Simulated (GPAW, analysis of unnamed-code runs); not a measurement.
## Migration in Be2C (Fm-3m): V_Be hop (3.1 Å), charge −2 (GPAW)

Aim: the barrier of one jump in Be2C (Fm-3m) at charge −2: V_Be hop (3.1 Å). The model is a cell of 48 host atoms with 1 Be taken out; Be is the atom that moves.

Main program and level: GPAW 26.7.0; GPAW plane-wave PAW DFT, PBE; nudged elastic band between two relaxed defect structures at fixed charge in a uniform background.

Most raw output is cut from this account.

## 1. Starting point

The cell holds 47 atoms: 31 Be and 16 C. Cell: a = 7.531 Å, b = 7.531 Å, c = 7.531 Å, α = 109.5°, β = 109.5°, γ = 109.5°. It derives from Be2C (space group Fm-3m). Nearest the centre at fractional (0.125, 0.375, 0.250): C38 at 1.06 Å, Be2 at 1.51 Å, Be18 at 1.54 Å, Be21 at 1.54 Å, C34 at 2.42 Å, C32 at 2.42 Å, C37 at 2.43 Å, C45 at 2.43 Å. The cell carries charge −2.

The cell's shortest repeat is 7.5 Å.

## 2. Relaxation of the start point, charge −2

A barrier is counted from a minimum, so both ends are relaxed first. Small random displacements break the symmetry of the ideal sites, so that the defect can distort if it gains by it. The charge of −2 is set by the electron count, and a uniform background keeps the cell neutral.

run.py

```python
import numpy as np
from ase.io import read, write
from ase.parallel import parprint, world
from gpaw import GPAW, PW
from ase.optimize import BFGS

atoms = read('POSCAR')
calc = GPAW(mode=PW(520),
            xc='PBE',
            kpts={'size': (1, 1, 1), 'gamma': True},
            charge=-2,
            occupations={'name': 'fermi-dirac', 'width': 0.001},
            nbands=72,
            convergence={'density': 1e-05, 'forces': 0.001},
            maxiter=150,
            symmetry='off',
            txt='gpaw.txt')
atoms.calc = calc
opt = BFGS(atoms, trajectory='relax.traj', logfile='-')
done = opt.run(fmax=0.02, steps=80)
parprint('Converged:', done)
energy = atoms.get_potential_energy()
forces = atoms.get_forces()
parprint(f'Energy: {energy:.6f} eV, largest force {np.linalg.norm(forces, axis=1).max():.4f} eV/A')
calc.write('gs.gpw')
write('final.xyz', atoms)
for s in range(calc.get_number_of_spins()):
    parprint('Levels (eV), spin', s, calc.get_eigenvalues(kpt=0, spin=s)[-16:].round(3))
```

POSCAR

```
Be C 
 1.0000000000000000
    -4.3478587242485922    4.3478587242485887    4.3478587242485762
     4.3478587242485851   -4.3478587242486029    4.3478587242485762
     4.3478587242485940    4.3478587242486135   -4.3478587242485762
 Be  C  
  31  16
Direct
  0.0008899973623200 -0.0037089699461637  0.2490010343812489
  0.0014089059621999  0.2539329539662075  0.0040787344491610
 -0.0027527408533432  0.4951351050898932  0.7474818183732348
 -0.0037832564601759  0.7507418293062315  0.4993901856688052
  0.2496755120898130 -0.0018785088197782  0.0028962718948715
  0.2494427969338381  0.2511701618242292  0.7539187608180633
  0.2542729845501653  0.7501751684004058  0.2520100922844715
  0.5031653511072203  0.0033630893970440  0.7547005199166783
  0.4998361165246415  0.2456963944573556  0.4986092529376593
  0.4991125093245869  0.5003187714188445  0.2536611202154208
  0.4966592114880367  0.7456991807647868 -0.0010376183759468
  0.7534301662762295  0.0006704816925360  0.4987106099470360
  0.7470327009670505  0.2460680789836794  0.2455388187101135
  0.7539622778650799  0.5006894367075992 -0.0004293837383878
  0.7489303290212691  0.7463719303791491  0.7458646520794069
  0.0004715813447909  0.0002891316878688  0.7462888549171439
 -0.0019765103938282  0.2486761021063295  0.4952714718950033
 -0.0019680214718113  0.4979862915089627  0.2521863333156819
  0.0001197553068668  0.7476158443461737  0.0024933688893137
  0.2468854382362511 -0.0047647960934068  0.4968658654625330
  0.2502306331003900  0.2494454722377682  0.2538208343428191
  0.2548448175177067  0.5025532904541372  0.0029203073838811
  0.2520491009217175  0.7481247882158901  0.7476923294189148
  0.5028111535854176  0.0031110983903994  0.2548052970137903
  0.4996836856192962  0.2461391723979511 -0.0032941164328119
  0.5046355876361749  0.5035731385240244  0.7523578413290510
  0.5005290852350777  0.7544329919427706  0.5011663437930453
  0.7468570848816767 -0.0016725533389989 -0.0046507104999957
  0.7481645595077140  0.2495042839304138  0.7528924937128191
  0.7475189014161473  0.4952073627806221  0.4983173510295647
  0.7495910991514206  0.7507323099204135  0.2539779809061984
 -0.0034949421470868  0.0009681791236309 -0.0019245401977793
 -0.0003641024079236  0.2481370757841895  0.7529004552467149
 -0.0030516014576937  0.4954460023124047  0.4962357802422170
 -0.0048753183851955  0.7475825600063081  0.2474155267043119
  0.2479968346848650  0.0020364089936686  0.7522450781881004
  0.2461096339438507  0.2494438685892785  0.5005339484884268
  0.2494391096873985  0.4979033765539826  0.2526817980764415
  0.2538383043138965  0.7541969604165385  0.0038768043722297
  0.4968180187323903  0.0010254772659584  0.4975391807427612
  0.4979457054091904  0.2469022189161643  0.2452420474973575
  0.4998566208808512  0.4962692775260154 -0.0032801226799877
  0.5048648027483702  0.7525042040738554  0.7527523791459798
  0.7471496731947036  0.0006535750970689  0.2466962723731671
  0.7512709480750273  0.2532658011388882 -0.0014276489064831
  0.7544097387785840  0.5006336648350471  0.7508376227574819
  0.7539219748466042  0.7544725810641350  0.5027089200449700
```

Run with:

```sh
$ OMP_NUM_THREADS=1 mpirun -n 8 gpaw python run.py > stdout
```

The job ended after 41 s (8 MPI ranks of Arm Neoverse V2, shared host; peak memory 1.8 GiB).

Relaxation path:

```csv
step,energy less that of the first step (eV)
0,0.0000
1,-0.7124
2,-1.4746
3,-1.5555
4,-1.6764
5,-1.6956
6,-1.7063
7,-1.7133
8,-1.7161
9,-1.7170
10,-1.7176
11,-1.7181
12,-1.7184
```

The atoms that moved most (Å):

| atom | dx | dy | dz | length |
| --- | --- | --- | --- | --- |
| Be27 | -0.022 | 0.014 | -0.173 | 0.175 |
| Be26 | -0.008 | -0.169 | -0.028 | 0.172 |
| Be18 | -0.010 | 0.148 | 0.024 | 0.150 |
| Be17 | 0.015 | 0.024 | 0.147 | 0.150 |
| Be21 | 0.142 | -0.018 | 0.015 | 0.143 |
| C38 | -0.068 | -0.079 | 0.083 | 0.133 |
| Be23 | -0.131 | -0.006 | -0.013 | 0.132 |
| C37 | -0.081 | 0.076 | -0.044 | 0.120 |

Neighbours of Be2 at the end:

```
atom  distance (Å)
 C38         1.816
 C33         1.888
 C45         1.894
 C32         1.895
Be22         2.153
Be21         2.169
Be18         2.170
Be29         2.184
Be16         2.184
Be28         2.195
```

This step gave:

- highest filled level: 8.531 eV
- lowest empty level: 9.628 eV
- r.m.s. move of the farther half of the atoms: 0.04905 Å
- largest move from the ideal geometry of this structure, a common shift of the far atoms taken out: 0.1655 Å

The relaxation gained 1.718 eV and ended with a largest force component of 0.013 eV/Å.

## 3. Relaxation of the end point, charge −2

The end point is relaxed in the same cell and settings, so that the two energies compare. Atoms more than 3.2 Å from the middle of the hop start where the first relaxation left them, the nearer ones on or close to their ideal places, with small random displacements.

run.py is that of step 2.

POSCAR

```
Be C 
 1.0000000000000000
    -4.3478587242485922    4.3478587242485887    4.3478587242485762
     4.3478587242485851   -4.3478587242486029    4.3478587242485762
     4.3478587242485940    4.3478587242486135   -4.3478587242485762
 Be  C  
  31  16
Direct
 -0.0008765769177098 -0.0015552733163144  0.2495662430655626
  0.2503306504071075  0.5011126484232730  0.4995362649195503
[... 4 atom lines left out ...]
  0.2486031092246857  0.7488027651496583  0.2486440766510073
[... 5 atom lines left out ...]
  0.7508064222517099  0.2493066453101024  0.2505484843376512
[... 3 atom lines left out ...]
 -0.0011918111141351  0.2498604368265661  0.4987616929623991
 -0.0004230269741846  0.4997384515830689  0.2510531279402594
[... 2 atom lines left out ...]
  0.2506838501690526  0.2508513662164221  0.2516166575706776
  0.2488982631667300  0.4993540810297266  0.0003901043489751
[... 9 atom lines left out ...]
  0.0014963006108202  0.0012493209025621  0.0006974170334360
[... 1 atom line left out ...]
  0.0015198979640173  0.5007524822952030  0.5002850223413622
[... 2 atom lines left out ...]
  0.2507637108895366  0.2497222802753286  0.4991681313936768
  0.2503110559978989  0.4989994321846180  0.2490554936910022
[... 6 atom lines left out ...]
  0.7507876517047113  0.2514077779692023  0.0000716247881154
[... 1 atom line left out ...]
  0.7498460475413726  0.7508637336469909  0.5038188132967597
```

Run time: 42 s. Hardware: 8 MPI ranks; peak memory 1.9 GiB; 5.6 min of CPU time.

The steps of the relaxation:

```
step  energy less that of the first step (eV)
   0                                   0.0000
   1                                  -0.8506
   2                                  -1.6471
   3                                  -1.7251
   4                                  -1.8745
   5                                  -1.8832
   6                                  -1.9005
   7                                  -1.9016
   8                                  -1.9032
   9                                  -1.9039
  10                                  -1.9044
  11                                  -1.9046
  12                                  -1.9047
```

The atoms that moved most (Å):

| atom | dx | dy | dz | length |
| --- | --- | --- | --- | --- |
| Be21 | -0.005 | -0.159 | 0.001 | 0.159 |
| Be18 | -0.158 | -0.001 | 0.008 | 0.158 |
| Be28 | 0.009 | 0.012 | 0.157 | 0.157 |
| Be26 | -0.009 | 0.154 | -0.009 | 0.155 |
| Be16 | 0.151 | 0.002 | 0.004 | 0.151 |
| Be22 | -0.001 | 0.003 | -0.145 | 0.145 |
| Be29 | 0.002 | 0.144 | 0.002 | 0.144 |
| Be23 | 0.143 | -0.003 | -0.009 | 0.143 |

Neighbours of Be2 at the end:

| atom | distance (Å) |
| --- | --- |
| C38 | 1.815 |
| C43 | 1.890 |
| C34 | 1.894 |
| C37 | 1.894 |
| Be27 | 2.153 |
| Be18 | 2.169 |
| Be21 | 2.169 |
| Be23 | 2.184 |
| Be26 | 2.184 |
| Be17 | 2.195 |

Read from the output:

```yaml
highest_filled_level: 8.530 eV
lowest_empty_level: 9.628 eV
r_m_s_move_of_the_farther_half_of_the_atoms: 0.03942 Å
largest_move_from_the_ideal_geometry_of_this_structure_a_common_shift_of_the_far_atoms_taken_out: 0.1657 Å
```

The relaxation gained 1.905 eV and ended with a largest force component of 0.013 eV/Å. The end lies within 1 meV of the start.

## 4. Nudged elastic band, charge −2

3 movable images are laid between the ends by interpolation. Each image feels the true force across the path and a spring force along it. The highest image is set to climb to the top of the path.

This step: GPAW plane-wave PAW DFT, PBE; nudged elastic band between two relaxed defect structures at fixed charge in a uniform background.

run.py

```python
import numpy as np
from ase.io import read, write
from ase.mep import NEB
from ase.optimize import BFGS
from ase.parallel import parprint
from gpaw import GPAW, PW

start, end = read('start.xyz'), read('end.xyz')
images = [start] + [start.copy() for i in range(3)] + [end]
for i, atoms in enumerate(images):
    atoms.calc = GPAW(mode=PW(520),
                      xc='PBE',
                      kpts={'size': (1, 1, 1), 'gamma': True},
                      charge=-2,
                      occupations={'name': 'fermi-dirac', 'width': 0.001},
                      nbands=72,
                      convergence={'density': 1e-05, 'forces': 0.001},
                      maxiter=150,
                      symmetry='off',
                      txt=f'image{i}.txt')
neb = NEB(images, k=0.1, climb=True, method='improvedtangent')
neb.interpolate(method='idpp', mic=True)
start.get_forces(); end.get_forces()
opt = BFGS(neb, trajectory='neb.traj', logfile='-')
done = opt.run(fmax=0.05, steps=45)
parprint('Converged:', done)
energies = np.array([a.get_potential_energy() for a in images])
parprint('Energies less the start (eV):', (energies - energies[0]).round(4))
parprint(f'Barrier: {energies.max() - energies[0]:.4f} eV forward, {energies.max() - energies[-1]:.4f} eV backward')
```

start.xyz

```xyz
47
Lattice="-4.347858724248592 4.347858724248589 4.347858724248576 4.347858724248585 -4.347858724248603 4.347858724248576 4.347858724248594 4.3478587242486135 -4.347858724248576" Properties=species:S:1:pos:R:3 pbc="T T T"
Be       1.09416535       1.12490752      -1.08038303
Be       1.09615082      -1.07498213       1.12056351
[... 4 atom lines left out ...]
Be       3.22427935      -1.07502864       3.24837787
[... 2 atom lines left out ...]
Be       1.09598686       1.05350769       3.24760458
[... 6 atom lines left out ...]
Be       3.25827860       1.08745068      -0.93346328
Be       3.26068953      -0.92946326       1.08383598
[... 2 atom lines left out ...]
Be       1.24173768       1.08905488       1.08357616
[... 5 atom lines left out ...]
Be       3.26058888       1.08891349       3.10403747
[... 4 atom lines left out ...]
C        0.01537880       0.00655096       0.00159789
[... 1 atom line left out ...]
C        4.40864840      -0.06107425      -0.06565052
[... 2 atom lines left out ...]
C        2.10990356       2.23814961      -0.06565882
C        2.11060562      -0.06043446       2.23356611
[... 6 atom lines left out ...]
C       -2.17043445       2.19204216       4.34963456
[... 1 atom line left out ...]
C        2.17756671       2.17103226       4.32861882
```

end.xyz

```xyz
47
Lattice="-4.347858724248592 4.347858724248589 4.347858724248576 4.347858724248585 -4.347858724248603 4.347858724248576 4.347858724248594 4.3478587242486135 -4.347858724248576" Properties=species:S:1:pos:R:3 pbc="T T T"
Be       1.03698330       1.06680646      -1.07818227
Be       3.23718189       1.06548100       1.12100983
[... 4 atom lines left out ...]
Be       3.23745625      -1.06159305       3.24992585
[... 2 atom lines left out ...]
Be       1.11001015       1.06577460       3.25000680
[... 6 atom lines left out ...]
Be       3.23216499       1.06064704      -1.07349060
Be       3.09203383      -1.09796841       1.08598508
[... 2 atom lines left out ...]
Be       1.07359327       0.92035649       1.08601389
[... 5 atom lines left out ...]
Be       3.26285893       1.09119010       3.27399620
[... 4 atom lines left out ...]
C       -0.07648323       0.05235788      -0.06430333
[... 1 atom line left out ...]
C        4.31776612      -0.01571842       0.00350871
[... 2 atom lines left out ...]
C        2.15594311       2.14622064       0.00339799
C        2.22360430       0.05182616       2.23509913
[... 6 atom lines left out ...]
C       -2.12387628       2.09979601       4.28352696
[... 1 atom line left out ...]
C        2.17807805       2.16765472       4.35129950
```

The job ended after 2.7 min (8 MPI ranks; peak memory 2.5 GiB).

Images along the path:

```
image  path (Å)  energy (eV)      Be2: x, y, z (Å)
    0     0.000       0.0000  1.096, -1.075, 1.121
    1     0.888       1.2786  1.557, -0.614, 0.727
    2     1.877       2.9254  2.167, -0.005, 0.405
    3     2.866       1.2790   2.776, 0.605, 0.727
    4     3.753       0.0000   3.237, 1.065, 1.121
```

This step gave:

| Property | Result |
| --- | --- |
| barrier forward | 2.925 eV |
| barrier backward | 2.925 eV |
| end less start | -4.69e-5 eV |
| hop length | 3.027 Å |

The band met its tolerance of 0.05 eV/Å after 16 iterations, with image 2 on top (the start counts as 0). Be2, which moves farthest between the ends, has 4 C at 1.82 to 1.89 Å nearest at the start and 1 C at 1.81 Å and 2 Be at 1.85 Å at the top.

## 5. Results

| Item | Value |
| --- | --- |
| barrier forward | 2.93 eV |
| barrier backward | 2.93 eV |
| end less start | 0.00 eV |
| hop length | 3.03 Å |
| band iterations, as the log counts them | 16 |

What this shows: The top of the band lies 2.93 eV above the start and 2.93 eV above the end, which are alike in energy and neighbours. With an assumed prefactor of 1e13 per second it gives one hop a second along this one path at about 1130 K; whether such hops link up through the crystal wasn't checked. The order of the top as a saddle was not checked for all atoms, so a bent path could be lower. No image-charge correction is applied; it largely cancels along a path if the charge stays localised alike. Limits: sampling at the zone centre alone can move energies of charged and open-shell states by tenths of an eV or more in cells of this size; periodic copies of the defect are only 7.5 Å apart.

[Logs are printed without paths, hosts, clocks, repeated set-up lines and the standing remarks that a program may print on its own settings, such as how far it seeks lower states.]

[Hosts, paths, dates, database ids (printed as entryN), source tags and the programs' standing remarks are cut or masked in the printed files.]
